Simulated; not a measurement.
# Collinear magnetic orders of Mn3PdN

Aim: find out whether Mn3PdN carries moments, and which collinear order costs least.

Calculated with an electronic-structure code; PBEsol; plane-wave spin-polarised DFT, collinear, default PAW files, self-consistent single point.

In doubt: warnings of the run leave room for a lower electronic state (steps 2, 4), so energies may not be the lowest and differences between runs may mislead.

### 1. Set-up

Symmetry: Pm-3m, No. 221, cubic system. Conventional cell: a = 3.979 Å, b = 3.979 Å, c = 3.979 Å, α = 90.00°, β = 90.00°, γ = 90.00°. Mn has 2 N at 1.99 Å nearest. Nearest to Pd lie 12 Mn at 2.81 Å. Nearest to N lie 6 Mn at 1.99 Å. Farther neighbours and most contacts between anions are not listed.

Structure file:

```
Mn Pd N
1.0
     3.97900    0.00000    0.00000
     0.00000    3.97900    0.00000
     0.00000    0.00000    3.97900
Mn Pd N
3 1 1
Direct
  0.00000 0.50000 0.50000
  0.50000 0.00000 0.50000
  0.50000 0.50000 0.00000
  0.00000 0.00000 0.00000
  0.50000 0.50000 0.50000
```

### 2. Run 1 (ferro +++)

The first start has every moment pointing the same way.

Input file input.yaml:

```yaml
crystal:
  lattice:
    - [3.979, 0.0, 0.0]
    - [0.0, 3.979, 0.0]
    - [0.0, 0.0, 3.979]
  atoms:
    - { symbol: Mn, position: [0.0, 0.5, 0.5], spin: 3.5 }
    - { symbol: Mn, position: [0.5, 0.0, 0.5], spin: 3.5 }
    - { symbol: Mn, position: [0.5, 0.5, 0.0], spin: 3.5 }
    - { symbol: Pd, position: [0.0, 0.0, 0.0] }
    - { symbol: "N", position: [0.5, 0.5, 0.5] }
magnetization:
  spin_polarized: true
kpoints:
  mp_grid: { grid: [8, 8, 8] }
hamiltonian:
  xc: pbesol
scf:
  occupations: { method: fermi_dirac, width: 0.15 }
checkpoint:
  write: ground.run
  compress: false
  write_wavefunctions: false
  write_every: 100000
output:
  write_density: true
  write_potential: true
  elf: true
  volumetric_format: npy
```

The run is started by

```sh
$ dft run input.yaml --threads 4 --pin off --max-ram 8192MiB --backend cpu --events-out ev --progress --plain --runs-dir out
```

Numbers of over 12 decimals in the logs are rounded to 6 here.

Output:

```text
band count auto-derived: 49 (N_el = 68.0; filled up to band 34; 48 by the electrons, moments and atoms)
Engine: dft, aarch64-unknown-linux-gnu
Pseudopotentials: kind: paw
Pseudopotential: Mn, paw, valence charge 15, recommended cutoff 420 eV (normal), Mn.paw
Pseudopotential: Pd, paw, valence charge 18, recommended cutoff 420 eV (normal), Pd.paw
Pseudopotential: N, paw, valence charge 5, recommended cutoff 420 eV (normal), N.paw
Functional definition: PBEsol
  exchange = pbesol_x
  correlation = pbesol_c
Crystal: 5 atoms, lattice volume = 62.997 Å³
Basis set: ecut = 420 eV, 1237 PW (Γ)
Bands: 49, of which v1, the nominal top of the filled ones, is band 34 counted from 1 (33 counted from 0)
Symmetry: 48 space group operations
Space group: Pm-3m (ITA 221), of the structure as read, at distance tolerance 4.0e-5 Å
Magnetic group: BNS 221.92 (UNI 1594), of the structure as read, at distance tolerance 4.0e-5 Å
k-points: 35 of 512
Non-local potential: Mn, projectors of the file, l = 0: 3, l = 1: 2, l = 2: 3, l = 3: 1
Non-local potential: Pd, projectors of the file, l = 0: 2, l = 1: 2, l = 2: 2, l = 3: 1
Non-local potential: N, projectors of the file, l = 0: 2, l = 1: 2, l = 2: 1
PAW form: soft (Blöchl's): semilocal exchange-correlation on the pseudo side does not see the compensation charge
PAW frozen core: Mn, regenerated for the run's functional, and the local potential with it (the file was generated under x = pbe(κ = 0.804, μ = 0.219515), c = pbe(β = 0.066725))
PAW frozen core: Pd, regenerated for the run's functional, and the local potential with it (the file was generated under x = pbe(κ = 0.804, μ = 0.219515), c = pbe(β = 0.066725))
PAW frozen core: N, regenerated for the run's functional, and the local potential with it (the file was generated under x = pbe(κ = 0.804, μ = 0.219515), c = pbe(β = 0.066725))
PAW one-centre angular grid: Mn, 590 points (default); XC on 64 Gauss nodes
PAW one-centre angular grid: Pd, 590 points (default); XC on 64 Gauss nodes
PAW one-centre angular grid: N, 110 points (default); XC on 64 Gauss nodes
Initial density: superposition of atomic densities (chi_scale 0.1, normalization cell, long waves kept (reshape's long-wave potential 0.01 eV rms))
Starting moments: Σ|m| = 10.5 μB on 3 of 5 sites
Initial wavefunctions: pseudopotential atomic-orbital guess
Functional: x = pbesol(κ = 0.804, μ = 0.123457), c = pbesol(β = 0.046)
SCF iter   1: F=—  HF=-18896.437263 eV  |F-HF|=—  |Δ(HF+E_count)|=         —  Δρ=1.67e-1 (↑1.46e-1 ↓1.67e-1)  dr2=9.98e1  dr2_m=1.14e0  M=7.849 μB ∫|m|=8.160 μB  β_m=0.30  ethr=3.10e-3  ⟨swp⟩=6.0  Hψ=11279  notcnv=0  defer=31
Mixer restart at iter 1: flushing history
preconditioner: auto → Kerker (q_TF=auto, 2.763 Å⁻¹)  [metal: Δε(μ)=0.006 eV  Ē_g=8.472 eV  σ=0.150 eV  W_gap=0.01  n_scr=26 (ndim 8)  ℏωp=28.1 eV  f_vac=0.000  D(μ)=6.41/eV (n_scr^D=80)]
spin=Collinear: Kerker preconditioning applied to the charge; magnetization (m = ρ↑ − ρ↓) channel mixes plain (no charge-response kernel on spin).
SCF iter   2: F=—  HF=-18892.264058 eV  |F-HF|=—  |Δ(HF+E_count)|=    4.17e0  Δρ=3.34e-2 (↑3.34e-2 ↓3.00e-2)  dr2=9.93e-1  dr2_m=2.43e-1  M=9.255 μB ∫|m|=9.579 μB  β_m=0.31  ethr=3.10e-3  ⟨swp⟩=3.4  Hψ=8124  notcnv=0  defer=103
SCF iter   3: F=—  HF=-18892.126873 eV  |F-HF|=—  |Δ(HF+E_count)|=   1.37e-1  Δρ=2.37e-2 (↑2.37e-2 ↓2.18e-2)  dr2=4.89e-1  dr2_m=1.62e-1  M=9.588 μB ∫|m|=9.944 μB  β_m=0.48  ethr=1.46e-3  ⟨swp⟩=2.0  Hψ=4642  notcnv=0  defer=162
SCF iter   4: F=—  HF=-18892.364417 eV  |F-HF|=—  |Δ(HF+E_count)|=   2.38e-1  Δρ=1.22e-2 (↑1.22e-2 ↓9.72e-3)  dr2=1.54e-1  dr2_m=4.19e-2  M=9.739 μB ∫|m|=10.139 μB  β_m=0.65  ethr=7.19e-4  ⟨swp⟩=2.1  Hψ=4978  notcnv=0  defer=164
SCF iter   5: F=—  HF=-18892.416588 eV  |F-HF|=—  |Δ(HF+E_count)|=         —  Δρ=2.17e-3 (↑1.93e-3 ↓2.17e-3)  dr2=2.45e-2  dr2_m=2.40e-4  M=9.757 μB ∫|m|=10.207 μB  β_m=0.65  ethr=2.27e-4  ⟨swp⟩=2.0  Hψ=6563  notcnv=0  defer=166
Mixer restart at iter 5: flushing history
SCF iter   6: F=—  HF=-18892.411659 eV  |F-HF|=—  |Δ(HF+E_count)|=   4.93e-3  Δρ=2.66e-3 (↑2.66e-3 ↓1.28e-3)  dr2=4.17e-3  dr2_m=1.00e-3  M=9.706 μB ∫|m|=10.170 μB  β_m=0.66  ethr=3.60e-5  ⟨swp⟩=1.3  Hψ=3700  notcnv=0  defer=166
SCF iter   7: F=—  HF=-18892.413260 eV  |F-HF|=—  |Δ(HF+E_count)|=   1.60e-3  Δρ=6.71e-4 (↑6.71e-4 ↓6.04e-4)  dr2=8.79e-4  dr2_m=2.71e-5  M=9.716 μB ∫|m|=10.184 μB  β_m=0.74  ethr=6.13e-6  ⟨swp⟩=2.5  Hψ=5863  notcnv=0  defer=166
SCF iter   8: F=—  HF=-18892.414209 eV  |F-HF|=—  |Δ(HF+E_count)|=   9.49e-4  Δρ=7.11e-4 (↑7.11e-4 ↓3.84e-4)  dr2=4.98e-4  dr2_m=4.45e-5  M=9.700 μB ∫|m|=10.174 μB  β_m=0.79  ethr=1.29e-6  ⟨swp⟩=2.0  Hψ=5487  notcnv=0  defer=166
SCF iter   9: F=—  HF=-18892.414295 eV  |F-HF|=—  |Δ(HF+E_count)|=   8.51e-5  Δρ=1.91e-4 (↑1.46e-4 ↓1.91e-4)  dr2=8.42e-5  dr2_m=1.21e-6  M=9.706 μB ∫|m|=10.180 μB  β_m=0.79  ethr=7.33e-7  ⟨swp⟩=1.8  Hψ=4024  notcnv=0  defer=166
SCF iter  10: F=—  HF=-18892.414296 eV  |F-HF|=—  |Δ(HF+E_count)|=   9.68e-7  Δρ=6.87e-5 (↑6.87e-5 ↓3.19e-5)  dr2=4.80e-6  dr2_m=5.82e-7  M=9.708 μB ∫|m|=10.182 μB  β_m=0.88  ethr=1.24e-7  ⟨swp⟩=2.0  Hψ=4369  notcnv=0  defer=166
SCF iter  11: F=—  HF=-18892.414295 eV  |F-HF|=—  |Δ(HF+E_count)|=   1.23e-7  Δρ=1.49e-5 (↑1.49e-5 ↓1.38e-5)  dr2=4.98e-7  dr2_m=2.50e-8  M=9.707 μB ∫|m|=10.182 μB  β_m=0.94  ethr=7.07e-9  ⟨swp⟩=2.1  Hψ=4170  notcnv=0  defer=166
SCF iter  12: F=—  HF=-18892.414295 eV  |F-HF|=—  |Δ(HF+E_count)|=   2.30e-8  Δρ=2.80e-6 (↑2.80e-6 ↓2.53e-6)  dr2=1.47e-8  dr2_m=9.30e-11  M=9.707 μB ∫|m|=10.182 μB  β_m=0.97  ethr=7.33e-10  ⟨swp⟩=1.9  Hψ=4039  notcnv=0  defer=166
SCF iter  13: F=-18892.414295 eV  HF=-18892.414295 eV  |F-HF|=1.66e-9  |Δ(HF+E_count)|=   2.47e-9  Δρ=1.28e-6 (↑1.28e-6 ↓6.10e-7)  dr2=2.13e-9  dr2_m=2.03e-10  M=9.707 μB ∫|m|=10.182 μB  ethr=2.16e-11  ⟨swp⟩=7.9  Hψ=11477  notcnv=0
SCF 1 converged in 13 iterations: F = -18892.414295 eV  dr2 = 2.13e-9
  greatest PAW one-centre occupation: 1.002 electrons in one spin orbital (limit 2), on the Mn atom at site 2 (counted from 0), in its partial waves of l = 1
WARN: an SCF from ferrimagnetic starting moments (-3.50, 3.50, 3.50, 0.00, 0.00 Bohr magnetons, atom by atom) was not made, by what the run has read of turns of its moments that order reads lower: the deck asks for what bars it, or types moments that do (magnetization.spin_polarized, in the input reference, names some of the keys), or the run goes by scf.lower_state_search: light, the default, which as a rule tries one only behind a close that has lost an order of both signs, or on which an open d or half-filled 4f shell of a PAW file has lost a moment that was set nearer to Hund's than to what is left; [rest of the remark cut]
SCF converged after 13 iterations
Magnetization: 9.7069 μB (38.8535 up, 29.1465 down)
Absolute magnetization: 10.1825 μB (∫|ρ↑−ρ↓|, with the PAW one-centre terms)
Spin contamination: 0.1870 ħ² per cell (⟨S²⟩ above its minimum at these occupations)
Per-site moments (μB) at R_I (Å): [(2.757332, 0.820669), (2.757332, 0.820669), (2.757332, 0.820669), (0.374211, 1.160601), (-0.098848, 0.820669)]
Free energy (F): -18892.414295 eV
Harris-Foulkes:  -18892.414295 eV  (|F-HF|=1.66e-9)
Internal energy: -18892.099697 eV  (E = F + TS)
E sigma→0 (E₀):  -18892.256996 eV
Entropy (-TS):   -0.314599 eV (-62.920 meV/atom)
Fermi energy:    15.914918 eV
--- Per-component energies (eV) ---
  E_band       = -845.865547
  E_kinetic    = 1549.725516
  E_local      = -7633.660260  (includes V_loc(G=0)·N_el)
  E_nonlocal   = 1002.880850
  E_hartree    = 3100.770703
  E_xc         = -562.647374
  E_vxc        = -718.279681  (∫ρ·V_xc dr)
  E_paw        = -7623.006722  (= ΣΔE_a)
  E_vpaw       = -1248.072027  (= ΣTr[D̂ρ^β])
  E_aug_tail   = 0.000289  (compensation charges beyond the density's cutoff)
  E_ewald      = -8727.002273
  E_core_change = 0.839574  (= ΣΔE_core)
  E_smearing   = -0.314599  (= −TS)
  E_closure    = 0.000000  (closes the sum)
  Σ components = -18892.414295   (vs F -18892.414295, Δ=0.00e0)
--- Band table (eV; the first three rows and the last of 70) ---
  k-point 0 ↑: bands = [... 30 lower, 14.3475, 15.0926, 15.0926, 15.1698, 15.3239, 15.3239, 15.3239, 15.5981, ... 11 higher]
  k-point 1 ↑: bands = [... 30 lower, 14.3881, 15.0368, 15.1168, 15.1305, 15.3241, 15.3317, 15.3317, 15.4063, ... 11 higher]
  k-point 2 ↑: bands = [... 30 lower, 14.4452, 14.8399, 14.9694, 14.9694, 14.9804, 15.0194, 15.3244, 15.3584, ... 11 higher]
  k-point 34 ↓: bands = [... 30 lower, 16.5064, 16.5064, 17.1992, 17.1992, 17.1992, 18.0489, 18.0489, 18.5198, ... 11 higher]
```

It took 7 s on 4 threads of Arm Neoverse V1, shared host; peak memory 0.53 GiB.

Site moment by atom:

| atom | site moment (μB) |
| --- | --- |
| Mn1 | 2.76 |
| Mn2 | 2.76 |
| Mn3 | 2.76 |
| Pd4 | 0.37 |
| N5 | -0.10 |

The run ends ferromagnetic, with moments up to 2.76 μB.

Spin density in the ac plane at fractional y = 0.500, with atoms of Mn and N within 0.2 Å of it.

Values in e/Å³, 14 rows by 14 columns, each cell a mean:
```
 0.0  0.0  0.0  0.1  0.3  1.2  2.9  3.8  2.4  0.8  0.2  0.1  0.0  0.0
 0.0  0.0  0.0  0.1  0.2  0.5  0.9  1.1  0.8  0.3  0.1  0.0  0.0  0.0
 0.1  0.0  0.0  0.0  0.1  0.1  0.2  0.2  0.2  0.1  0.0  0.0  0.0  0.1
 0.2  0.2  0.1  0.0  0.0  0.0  0.0  0.0  0.0  0.0  0.0  0.0  0.1  0.2
 1.0  0.7  0.2  0.1  0.0  0.0  0.0  0.0  0.0  0.0  0.0  0.1  0.3  0.8
 3.5  2.0  0.5  0.1  0.0  0.0 -0.1 -0.1 -0.1  0.0  0.0  0.2  0.8  2.4
 5.7  3.0  0.6  0.1  0.0 -0.1 -0.1 -0.1 -0.1  0.0  0.0  0.2  1.1  3.8
 4.2  2.3  0.5  0.1  0.0  0.0 -0.1 -0.1 -0.1  0.0  0.0  0.2  0.9  2.9
 1.6  1.0  0.3  0.1  0.0  0.0  0.0 -0.1  0.0  0.0  0.0  0.1  0.5  1.2
 0.4  0.3  0.1  0.0  0.0  0.0  0.0  0.0  0.0  0.0  0.0  0.1  0.2  0.3
 0.1  0.1  0.0  0.0  0.0  0.1  0.1  0.1  0.1  0.1  0.0  0.0  0.1  0.1
 0.0  0.0  0.0  0.0  0.1  0.3  0.5  0.6  0.5  0.2  0.1  0.0  0.0  0.0
 0.0  0.0  0.0  0.1  0.3  1.0  2.3  3.0  2.0  0.7  0.2  0.0  0.0  0.0
 0.0  0.0  0.0  0.1  0.4  1.6  4.2  5.7  3.5  1.0  0.2  0.1  0.0  0.0
```
Columns run along a (4.0 Å), rows up along c (4.0 Å). Atoms in or near the plane, at fractional coordinates: Mn at (0.00, 0.50), Mn at (0.50, 0.00), N at (0.50, 0.50).

Valence density in the ac plane at fractional y = 0.500, with atoms of Mn and N within 0.2 Å of it. It is the smooth field of the valence electrons, not physical close to the nuclei.

Ten even steps from '_' (0 e/Å³) to '@' (25 e/Å³), each cell a mean:
```
__________..++##==..________
____________..::..__________
____________________________
____________________________
..________________________..
**--________....________..==
@@++..______......______::##
##==..______......______..++
::..______________________..
____________________________
____________________________
____________....____________
__________..==++--__________
__________::##@@**..________
```
Columns run along a (4.0 Å), rows up along c (4.0 Å). Atoms in or near the plane, at fractional coordinates: Mn at (0.00, 0.50), Mn at (0.50, 0.00), N at (0.50, 0.50).

ELF in the ac plane at fractional y = 0.500, with atoms of Mn and N within 0.2 Å of it. It is the smooth field of the valence electrons, not physical close to the nuclei.

Ten even steps from '0' (0.11) to '9' (0.88), each cell a mean:
```
22101589740012
11100256420011
00000011100000
10001344321000
43104788862024
87315864783147
98416830484169
97315853684158
65104888873025
11002456541001
00000011100000
11100134310011
22101578730012
22101699841012
```
Columns run along a (4.0 Å), rows up along c (4.0 Å). Atoms in or near the plane, at fractional coordinates: Mn at (0.00, 0.50), Mn at (0.50, 0.00), N at (0.50, 0.50).

### 3. Order 2, typed as ferri ++−

Opposed moments come next; the k mesh has the same density, so that energies compare.

input.yaml, the sections that differ from step 2:

```yaml
crystal:
  lattice:
    - [3.979, 0.0, 0.0]
    - [0.0, 3.979, 0.0]
    - [0.0, 0.0, 3.979]
  atoms:
    - { symbol: Mn, position: [0.0, 0.5, 0.5], spin: 3.5 }
    - { symbol: Mn, position: [0.5, 0.0, 0.5], spin: 3.5 }
    - { symbol: Mn, position: [0.5, 0.5, 0.0], spin: -3.5 }
    - { symbol: Pd, position: [0.0, 0.0, 0.0] }
    - { symbol: "N", position: [0.5, 0.5, 0.5] }
# magnetization, kpoints, hamiltonian, scf, checkpoint: as in step 2
# output: removed
```

Output:

```text
[...]
Crystal: 5 atoms, lattice volume = 62.997 Å³
Basis set: ecut = 420 eV, 1237 PW (Γ)
Bands: 49, of which v1, the nominal top of the filled ones, is band 34 counted from 1 (33 counted from 0)
Symmetry: 16 space group operations
[...]
k-points: 75 of 512
[...]
Starting moments: Σ|m| = 10.5 μB on 3 of 5 sites
[...]
SCF iter   1: F=—  HF=-18897.171995 eV  |F-HF|=—  |Δ(HF+E_count)|=         —  Δρ=1.59e-1 (↑1.49e-1 ↓1.59e-1)  dr2=9.51e1  dr2_m=1.18e0  M=2.523 μB ∫|m|=8.456 μB  β_m=0.30  ethr=3.10e-3  ⟨swp⟩=5.4  Hψ=23683  notcnv=0  defer=124
[...]
SCF iter  14: F=-18892.752408 eV  HF=-18892.752408 eV  |F-HF|=1.73e-8  |Δ(HF+E_count)|=  8.37e-10  Δρ=2.66e-6 (↑2.66e-6 ↓2.43e-6)  dr2=1.85e-8  dr2_m=5.92e-11  M=3.163 μB ∫|m|=10.096 μB  ethr=3.16e-11  ⟨swp⟩=1.0  Hψ=17447  notcnv=0
SCF 1 converged in 14 iterations: F = -18892.752408 eV  dr2 = 1.85e-8
[...]
SCF converged after 14 iterations
Magnetization: 3.1628 μB (35.5814 up, 32.4186 down)
Absolute magnetization: 10.0992 μB (∫|ρ↑−ρ↓|, with the PAW one-centre terms)
[...]
Per-site moments (μB) at R_I (Å): [(2.755553, 0.820669), (2.755553, 0.820669), (-2.829886, 0.820669), (0.105759, 1.160601), (-0.013780, 0.820669)]
Free energy (F): -18892.752408 eV
[...]
Internal energy: -18892.471086 eV  (E = F + TS)
E sigma→0 (E₀):  -18892.611747 eV
Entropy (-TS):   -0.281322 eV (-56.264 meV/atom)
Fermi energy:    16.152370 eV
[...]
```

It took 11 s on 4 threads; peak memory 0.67 GiB; 43 s of CPU time.

Site moment by atom:

| atom | site moment (μB) |
| --- | --- |
| Mn1 | 2.76 |
| Mn2 | 2.76 |
| Mn3 | -2.83 |
| Pd4 | 0.11 |
| N5 | -0.01 |

The run ends ferrimagnetic, with moments up to 2.83 μB, 67.6 meV an atom below the first run in free energy.

### 4. Order 3, typed as antiferro q=(0,1/2,1/2) +−+−+−

Wavevectors q are in fractions of the reciprocal vectors of the first cell as typed.

The cell is doubled to 10 atoms to hold this order.

input.yaml, the sections that differ from step 3:

```yaml
crystal:
  lattice:
    - [3.979, 0.0, 0.0]
    - [0.0, 7.958, 0.0]
    - [0.0, 3.979, 3.979]
  atoms:
    - { symbol: Mn, position: [0.0, 0.0, 0.5], spin: 3.5 }
    - { symbol: Mn, position: [0.0, 0.5, 0.5], spin: -3.5 }
    - { symbol: Mn, position: [0.5, 0.75, 0.5], spin: 3.5 }
    - { symbol: Mn, position: [0.5, 0.25, 0.5], spin: -3.5 }
    - { symbol: Mn, position: [0.5, 0.25, 0.0], spin: 3.5 }
    - { symbol: Mn, position: [0.5, 0.75, 0.0], spin: -3.5 }
    - { symbol: Pd, position: [0.0, 0.0, 0.0] }
    - { symbol: Pd, position: [0.0, 0.5, 0.0] }
    - { symbol: "N", position: [0.5, 0.0, 0.5] }
    - { symbol: "N", position: [0.5, 0.5, 0.5] }
kpoints:
  mp_grid: { grid: [8, 4, 8] }
# magnetization, hamiltonian, scf, checkpoint: as in step 3
```

Output:

```text
[...]
Crystal: 10 atoms, lattice volume = 125.995 Å³
Basis set: ecut = 420 eV, 2465 PW (Γ)
Bands: 96, of which v1, the nominal top of the filled ones, is band 68 counted from 1 (67 counted from 0)
Symmetry: 4 space group operations
[...]
k-points: 65 of 256 (time reversal used)
[...]
Starting moments: Σ|m| = 21 μB on 6 of 10 sites
[...]
Per-site moments (μB) at R_I (Å): [(2.849209, 0.820669), (-2.849209, 0.820669), (2.685391, 0.820669), (-2.685391, 0.820669), (2.685391, 0.820669), (-2.685391, 0.820669), (-0.029672, 1.160601), (0.029672, 1.160601), (-0.021178, 0.820669), (0.021178, 0.820669)]
Free energy (F): -37785.313431 eV
[...]
Internal energy: -37784.648095 eV  (E = F + TS)
E sigma→0 (E₀):  -37784.980763 eV
Entropy (-TS):   -0.665336 eV (-66.534 meV/atom)
Fermi energy:    16.183664 eV
[...]
[key lines of the parts left out:]
SCF converged after 15 iterations
Magnetization: 0.0000 μB (68.0000 up, 68.0000 down)
```

It took 48 s on 4 threads; peak memory 1.2 GiB; 3.1 min of CPU time.

Site moment by atom:

| atom | site moment (μB) |
| --- | --- |
| Mn1 | 2.85 |
| Mn2 | -2.85 |
| Mn3 | 2.69 |
| Mn4 | -2.69 |
| Mn5 | 2.69 |
| Mn6 | -2.69 |
| Pd7 | -0.03 |
| Pd8 | 0.03 |
| N9 | -0.02 |
| N10 | 0.02 |

The run ends antiferromagnetic, with moments up to 2.85 μB, 48.5 meV an atom below the first run in free energy.

[end of part 1 of 2]

[Logs and program files are shortened in this print: banners, set-up blocks, solver, clock and traceback lines can be left out without a mark of their own.]

[Logs are printed without paths, hosts, clocks, repeated set-up lines and the standing remarks that a program may print on its own settings, such as how far it seeks lower states.]

[Hosts, paths, dates, database ids (printed as entryN), source tags and the programs' standing remarks are cut or masked in the printed files.]

[Where a cell is said to come from a database of computed structures, the database is the Materials Project.]
